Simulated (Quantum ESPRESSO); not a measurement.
# Grüneisen parameters and expansion of KI (Fm-3m), part 2 of 8

Wanted: mode Grüneisen parameters of KI and a free-energy fit over volumes.

What experiment has found for this phase:
- volume expansion coefficient 113.7 1e-6/K near room temperature (given in “Descriptors for thermal expansion in solids”, 2017, arXiv:1701.03966)

Quantum ESPRESSO 7.5; DFT LDA, scalar-relativistic, plane waves, PseudoDojo norm-conserving pseudopotentials.

So far. Step 2 (A first coarse run): The start is under -1.3 GPa at this level and looks like an insulator or semiconductor on this mesh.

## Step 3: Relaxation

Phonons are second derivatives about a minimum, so cell and atoms are relaxed first, inside the symmetry of the start.

relax.in

```
&control
   calculation = 'vc-relax'
   prefix = 'x'
   outdir = './tmp'
   pseudo_dir = './pseudo'
   tprnfor = .true.
   tstress = .true.
   forc_conv_thr = 2.0d-05
   etot_conv_thr = 1.0d-07
   nstep = 40
/
&system
   ibrav = 0
   nat = 2
   ntyp = 2
   ecutwfc = 72.0
   occupations = 'fixed'
   nbnd = 10
/
&electrons
   conv_thr = 1.0d-11
   mixing_beta = 0.7
   electron_maxstep = 100
/
&ions
/
&cell
   press_conv_thr = 0.1
/
ATOMIC_SPECIES
 K      39.0983  K.upf
 I     126.9045  I.upf
CELL_PARAMETERS angstrom
     0.000000000    3.532775000    3.532775000
     3.532775000    0.000000000    3.532775000
     3.532775000    3.532775000    0.000000000
ATOMIC_POSITIONS crystal
 K      0.000000000   0.000000000   0.000000000
 I      0.500000000   0.500000000   0.500000000
K_POINTS automatic
 6 6 6 0 0 0
```

Started as:

```
> OMP_NUM_THREADS=1 mpirun -n 8 pw.x -nk 8 -in relax.in > relax.out
```

Output:

```text
[banner, memory and clock lines left out]
Program PWSCF v.7.5

     Message from routine setup:
     using ibrav=0 with symmetry is DISCOURAGED, use correct ibrav instead

     G-vector sticks info

     bravais-lattice index     =            0
     lattice parameter (alat)  =       9.4413  a.u.
     unit-cell volume          =     595.0789 (a.u.)^3
     number of atoms/cell      =            2
     number of atomic types    =            2
     number of electrons       =        16.00
     number of Kohn-Sham states=           10
     kinetic-energy cutoff     =      72.0000  Ry
     charge density cutoff     =     288.0000  Ry
     scf convergence threshold =      1.0E-11
     mixing beta               =       0.7000
     number of iterations used =            8  plain     mixing
     energy convergence thresh.=      1.0E-07
     force convergence thresh. =      2.0E-05
     press convergence thresh. =      1.0E-01
     Exchange-correlation= SLA  PW   NOGX NOGC
                           (   1   4   0   0   0   0   0)
     nstep                     =           40

     celldm(1)=   9.441258  celldm(2)=   0.000000  celldm(3)=   0.000000
     celldm(4)=   0.000000  celldm(5)=   0.000000  celldm(6)=   0.000000

     crystal axes: (cart. coord. in units of alat)
               a(1) = (   0.000000   0.707107   0.707107 )
               a(2) = (   0.707107   0.000000   0.707107 )
               a(3) = (   0.707107   0.707107   0.000000 )

     reciprocal axes: (cart. coord. in units 2 pi/alat)
               b(1) = ( -0.707107  0.707107  0.707107 )
               b(2) = (  0.707107 -0.707107  0.707107 )
               b(3) = (  0.707107  0.707107 -0.707107 )

     PseudoPot. # 1 for K  read from file:
     ./pseudo/K.upf
     Pseudo is Norm-conserving + core correction, Zval =  9.0
     Using radial grid of 2170 points,  6 beta functions with:
                l(1) =   0
                l(2) =   0
                l(3) =   1
                l(4) =   1
                l(5) =   2
                l(6) =   2

     PseudoPot. # 2 for I  read from file:
     ./pseudo/I.upf
     Pseudo is Norm-conserving + core correction, Zval =  7.0
     Using radial grid of 1182 points,  6 beta functions with:
                l(1) =   0
                l(2) =   0
                l(3) =   1
                l(4) =   1
                l(5) =   2
                l(6) =   2

     atomic species   valence    mass     pseudopotential
     K                 9.00    39.09830     K ( 1.00)
     I                 7.00   126.90450     I ( 1.00)

     48 Sym. Ops., with inversion, found

   Cartesian axes

     site n.     atom                  positions (alat units)
         1        K      tau(   1) = (   0.0000000   0.0000000   0.0000000  )
         2        I      tau(   2) = (   0.7071068   0.7071068   0.7071068  )

     number of k points=    16
                       cart. coord. in units 2pi/alat
        k(    1) = (   0.0000000   0.0000000   0.0000000), wk =   0.0092593
        k(    2) = (   0.1178511   0.1178511  -0.1178511), wk =   0.0740741
        k(    3) = (   0.2357023   0.2357023  -0.2357023), wk =   0.0740741
        k(    4) = (  -0.3535534  -0.3535534   0.3535534), wk =   0.0370370
        k(    5) = (   0.2357023   0.0000000  -0.0000000), wk =   0.0555556
        k(    6) = (   0.3535534   0.1178511  -0.1178511), wk =   0.2222222
        k(    7) = (  -0.2357023  -0.4714045   0.4714045), wk =   0.2222222
        k(    8) = (  -0.1178511  -0.3535534   0.3535534), wk =   0.2222222
        k(    9) = (   0.0000000  -0.2357023   0.2357023), wk =   0.1111111
        k(   10) = (   0.4714045   0.0000000  -0.0000000), wk =   0.0555556
        k(   11) = (  -0.1178511  -0.5892557   0.5892557), wk =   0.2222222
        k(   12) = (  -0.0000000  -0.4714045   0.4714045), wk =   0.1111111
        k(   13) = (  -0.7071068   0.0000000   0.0000000), wk =   0.0277778
        k(   14) = (  -0.2357023  -0.4714045   0.7071068), wk =   0.2222222
        k(   15) = (  -0.1178511  -0.3535534   0.5892557), wk =   0.2222222
        k(   16) = (  -0.7071068   0.2357023   0.0000000), wk =   0.1111111

     Dense  grid:    49229 G-vectors     FFT dimensions: (  54,  54,  54)

     Initial potential from superposition of free atoms

     starting charge      15.9839, renormalised to      16.0000
     Starting wfcs are    9 randomized atomic wfcs +    1 random wfcs

     per-process dynamical memory:    36.6 Mb

     Self-consistent Calculation

     iteration #  1     ecut=    72.00 Ry     beta= 0.70
     Davidson diagonalization with overlap
     ethr =  1.00E-02,  avg # of iterations =  5.4

     Threshold (ethr) on eigenvalues was too large:
     Diagonalizing with lowered threshold

     Davidson diagonalization with overlap
     ethr =  1.61E-04,  avg # of iterations =  7.0

     total energy              =     -86.08110742 Ry
     estimated scf accuracy    <       0.02234839 Ry

     iteration #  2     ecut=    72.00 Ry     beta= 0.70
     Davidson diagonalization with overlap
     ethr =  1.40E-04,  avg # of iterations =  2.2

     total energy              =     -86.08680985 Ry
     estimated scf accuracy    <       0.00311128 Ry

     iteration #  3     ecut=    72.00 Ry     beta= 0.70
     Davidson diagonalization with overlap
     ethr =  1.94E-05,  avg # of iterations =  6.2

     total energy              =     -86.08748934 Ry
     estimated scf accuracy    <       0.00008699 Ry

     iteration #  4     ecut=    72.00 Ry     beta= 0.70
     Davidson diagonalization with overlap
     ethr =  5.44E-07,  avg # of iterations =  5.0

     total energy              =     -86.08753331 Ry
     estimated scf accuracy    <       0.00000267 Ry

     iteration #  5     ecut=    72.00 Ry     beta= 0.70
     Davidson diagonalization with overlap
     ethr =  1.67E-08,  avg # of iterations =  3.2

     total energy              =     -86.08753433 Ry
     estimated scf accuracy    <       0.00000014 Ry

     iteration #  6     ecut=    72.00 Ry     beta= 0.70
     Davidson diagonalization with overlap
     ethr =  8.54E-10,  avg # of iterations =  3.6

     total energy              =     -86.08753438 Ry
     estimated scf accuracy    <       0.00000002 Ry

     iteration #  7     ecut=    72.00 Ry     beta= 0.70
     Davidson diagonalization with overlap
     ethr =  1.48E-10,  avg # of iterations =  2.8

     total energy              =     -86.08753438 Ry
     estimated scf accuracy    <          4.9E-09 Ry

     iteration #  8     ecut=    72.00 Ry     beta= 0.70
     Davidson diagonalization with overlap
     ethr =  3.06E-11,  avg # of iterations =  2.7

[...]
crystal axes: (cart. coord. in units of alat)
               a(1) = (  -0.000000   0.682245   0.682245 )
               a(2) = (   0.682245  -0.000000   0.682245 )
               a(3) = (   0.682245   0.682245  -0.000000 )

     reciprocal axes: (cart. coord. in units 2 pi/alat)
               b(1) = ( -0.732874  0.732874  0.732874 )
               b(2) = (  0.732874 -0.732874  0.732874 )
               b(3) = (  0.732874  0.732874 -0.732874 )

     PseudoPot. # 1 for K  read from file:
     ./pseudo/K.upf
     Pseudo is Norm-conserving + core correction, Zval =  9.0
     Using radial grid of 2170 points,  6 beta functions with:
                l(1) =   0
                l(2) =   0
                l(3) =   1
                l(4) =   1
                l(5) =   2
                l(6) =   2

     PseudoPot. # 2 for I  read from file:
     ./pseudo/I.upf
     Pseudo is Norm-conserving + core correction, Zval =  7.0
     Using radial grid of 1182 points,  6 beta functions with:
                l(1) =   0
                l(2) =   0
                l(3) =   1
                l(4) =   1
                l(5) =   2
                l(6) =   2

     atomic species   valence    mass     pseudopotential
     K                 9.00    39.09830     K ( 1.00)
     I                 7.00   126.90450     I ( 1.00)

     48 Sym. Ops., with inversion, found

   Cartesian axes

     site n.     atom                  positions (alat units)
         1        K      tau(   1) = (  -0.0000000   0.0000000   0.0000000  )
         2        I      tau(   2) = (   0.6822453   0.6822453   0.6822453  )

     number of k points=    16
                       cart. coord. in units 2pi/alat
[...]
k(    9) = (   0.0000000  -0.2442914   0.2442914), wk =   0.1111111
        k(   10) = (   0.4885828  -0.0000000   0.0000000), wk =   0.0555556
        k(   11) = (  -0.1221457  -0.6107285   0.6107285), wk =   0.2222222
        k(   12) = (  -0.0000000  -0.4885828   0.4885828), wk =   0.1111111
        k(   13) = (  -0.7328742   0.0000000   0.0000000), wk =   0.0277778
        k(   14) = (  -0.2442914  -0.4885828   0.7328742), wk =   0.2222222
        k(   15) = (  -0.1221457  -0.3664371   0.6107285), wk =   0.2222222
        k(   16) = (  -0.7328742   0.2442914   0.0000000), wk =   0.1111111

     Dense  grid:    44039 G-vectors     FFT dimensions: (  50,  50,  50)

     Initial potential from superposition of free atoms

     starting charge      15.9839, renormalised to      16.0000
     Starting wfcs are    9 randomized atomic wfcs +    1 random wfcs

     per-process dynamical memory:    33.4 Mb

     Self-consistent Calculation

[...]
c_bands:  1 eigenvalues not converged
[...]
total energy              =     -86.09052427 Ry
[...]
iteration #  4     ecut=    72.00 Ry     beta= 0.70
     Davidson diagonalization with overlap
     ethr =  4.50E-07,  avg # of iterations =  4.2

     total energy              =     -86.09054124 Ry
     estimated scf accuracy    <       0.00000185 Ry

     iteration #  5     ecut=    72.00 Ry     beta= 0.70
     Davidson diagonalization with overlap
     ethr =  1.16E-08,  avg # of iterations =  3.5

     total energy              =     -86.09054236 Ry
     estimated scf accuracy    <       0.00000011 Ry

     iteration #  6     ecut=    72.00 Ry     beta= 0.70
     Davidson diagonalization with overlap
     ethr =  6.96E-10,  avg # of iterations =  2.7

     total energy              =     -86.09054238 Ry
     estimated scf accuracy    <       0.00000002 Ry

     iteration #  7     ecut=    72.00 Ry     beta= 0.70
     Davidson diagonalization with overlap
     ethr =  1.28E-10,  avg # of iterations =  2.1

     total energy              =     -86.09054238 Ry
     estimated scf accuracy    <          3.9E-09 Ry

     iteration #  8     ecut=    72.00 Ry     beta= 0.70
     Davidson diagonalization with overlap
     ethr =  2.41E-11,  avg # of iterations =  2.4

     total energy              =     -86.09054238 Ry
     estimated scf accuracy    <          3.9E-10 Ry

     iteration #  9     ecut=    72.00 Ry     beta= 0.70
     Davidson diagonalization with overlap
     ethr =  2.46E-12,  avg # of iterations =  3.1

     total energy              =     -86.09054238 Ry
     estimated scf accuracy    <          3.4E-11 Ry

     iteration # 10     ecut=    72.00 Ry     beta= 0.70
     Davidson diagonalization with overlap
     ethr =  2.10E-13,  avg # of iterations =  3.7

     total energy              =     -86.09054238 Ry
     estimated scf accuracy    <          1.7E-12 Ry

     iteration # 11     ecut=    72.00 Ry     beta= 0.70
     Davidson diagonalization with overlap
     ethr =  1.00E-13,  avg # of iterations =  1.3

     End of self-consistent calculation

          k = 0.0000 0.0000 0.0000 (  5577 PWs)   bands (ev):

[...]
k = 0.1221 0.1221-0.1221 (  5510 PWs)   bands (ev):

[...]
k = 0.2443 0.2443-0.2443 (  5534 PWs)   bands (ev):

[...]
k =-0.3664-0.3664 0.3664 (  5480 PWs)   bands (ev):

[...]
k = 0.2443-0.0000 0.0000 (  5521 PWs)   bands (ev):

[...]
k = 0.3664 0.1221-0.1221 (  5515 PWs)   bands (ev):

[...]
k =-0.2443-0.4886 0.4886 (  5518 PWs)   bands (ev):

[...]
k =-0.1221-0.3664 0.3664 (  5515 PWs)   bands (ev):

[...]
k = 0.0000-0.2443 0.2443 (  5508 PWs)   bands (ev):

   -26.1157  -9.9980  -9.8343  -9.8165  -8.6038   0.9175   1.5990   1.6248
     7.2577   7.9245

          k = 0.4886-0.0000 0.0000 (  5490 PWs)   bands (ev):

   -26.1140  -9.9473  -9.8414  -9.8414  -8.6395   0.7330   1.5559   1.5559
     6.7059   7.6309

          k =-0.1221-0.6107 0.6107 (  5508 PWs)   bands (ev):

   -26.1129  -9.9470  -9.8630  -9.8424  -8.6076   0.7237   1.2616   1.4651
     6.8824   8.1896

          k =-0.0000-0.4886 0.4886 (  5516 PWs)   bands (ev):

   -26.1129 -10.0011  -9.8743  -9.8324  -8.5175   0.7575   0.9835   1.4211
     7.6778   9.0454

          k =-0.7329 0.0000 0.0000 (  5514 PWs)   bands (ev):

   -26.1126  -9.8976  -9.8495  -9.8495  -8.6947   0.7026   1.4692   1.4692
     6.4104   7.6529

          k =-0.2443-0.4886 0.7329 (  5505 PWs)   bands (ev):

   -26.1136 -10.0071  -9.8523  -9.8337  -8.5389   0.6691   1.3275   1.4199
     7.5102   8.2535

          k =-0.1221-0.3664 0.6107 (  5512 PWs)   bands (ev):

   -26.1129 -10.0033  -9.8604  -9.8441  -8.5175   0.7039   1.1146   1.3394
     8.0255   8.3472

          k =-0.7329 0.2443 0.0000 (  5508 PWs)   bands (ev):

   -26.1126  -9.9149  -9.8854  -9.8614  -8.5952   0.8477   1.2175   1.2186
     7.2699   8.3431

     highest occupied, lowest unoccupied level (ev):     1.9111    5.7775

!    total energy              =     -86.09054238 Ry
     estimated scf accuracy    <          2.0E-14 Ry

     The total energy is the sum of the following terms:
     one-electron contribution =     -26.72863297 Ry
     hartree contribution      =      18.01648650 Ry
     xc contribution           =     -20.45326493 Ry
     ewald contribution        =     -56.92513099 Ry

     convergence has been achieved in  11 iterations

     Forces acting on atoms (cartesian axes, Ry/au):

     atom    1 type  1   force =     0.00000000    0.00000000   -0.00000000
     atom    2 type  2   force =     0.00000000    0.00000000   -0.00000000

     Total force =     0.000000     Total SCF correction =     0.000000

     Computing stress (Cartesian axis) and pressure

          total   stress  (Ry/bohr**3)                   (kbar)     P=       -0.04
  -0.00000024   0.00000000   0.00000000           -0.04        0.00        0.00
   0.00000000  -0.00000024  -0.00000000            0.00       -0.04       -0.00
   0.00000000  -0.00000000  -0.00000024            0.00       -0.00       -0.04

     XML data file, charge density, pseudopotentials, collected wavefunctions
```

Run time: 31 s. Hardware: 8 MPI ranks of Arm Neoverse V1, shared host; 4.1 min of CPU time.

Step by step:

| step | energy less that of the first step (eV) | largest force (eV/Å) | volume (Å³) |
| --- | --- | --- | --- |
| 1 | 0.0000 | 0.0000 | 88.18 |
| 2 | -0.0048 | 0.0000 | 87.59 |
| 3 | -0.0114 | 0.0000 | 86.71 |
| 4 | -0.0203 | 0.0000 | 85.40 |
| 5 | -0.0308 | 0.0000 | 83.45 |
| 6 | -0.0399 | 0.0000 | 80.59 |
| 7 | -0.0410 | 0.0000 | 79.05 |
| 8 | -0.0411 | 0.0000 | 79.21 |
| 9 | -0.0411 | 0.0000 | 79.20 |
| 10 | -0.0409 | 0.0000 | 79.20 |

| conventional cell, symmetrised | before | after | change |
| --- | --- | --- | --- |
| a (Å) | 7.066 | 6.817 | -3.5 % |
| b (Å) | 7.066 | 6.817 | -3.5 % |
| c (Å) | 7.066 | 6.817 | -3.5 % |
| volume (Å³/atom) | 44.09 | 39.60 | -10.2 % |

The relaxed structure:

```
CELL_PARAMETERS angstrom
0.00000 3.40856 3.40856
3.40856 0.00000 3.40856
3.40856 3.40856 0.00000
ATOMIC_POSITIONS crystal
K 0.00000 0.00000 0.00000
I 0.50000 0.50000 0.50000
```

Numbers from this step:

```
volume per atom   : 39.60 Å³
pressure          : -0.004 GPa
gap on the k-mesh : 3.866 eV
```

After the last step pw.x solved the final cell once more on a basis chosen for it, which moves the energy without moving the atoms.

(Continued in part 3 of 8.)

[Logs are printed without paths, hosts, clocks, repeated set-up lines and the standing remarks that a program may print on its own settings, such as how far it seeks lower states.]

[Hosts, paths, dates, database ids (printed as entryN), source tags and the programs' standing remarks are cut or masked in the printed files.]

[A step with changed settings may run another functional than the one named; its input shows which.]

[Pressures of single members of a volume series are the stress at the run's cutoff; with an incomplete basis they can lie off −dE/dV of the same runs, and they are not shown converged.]
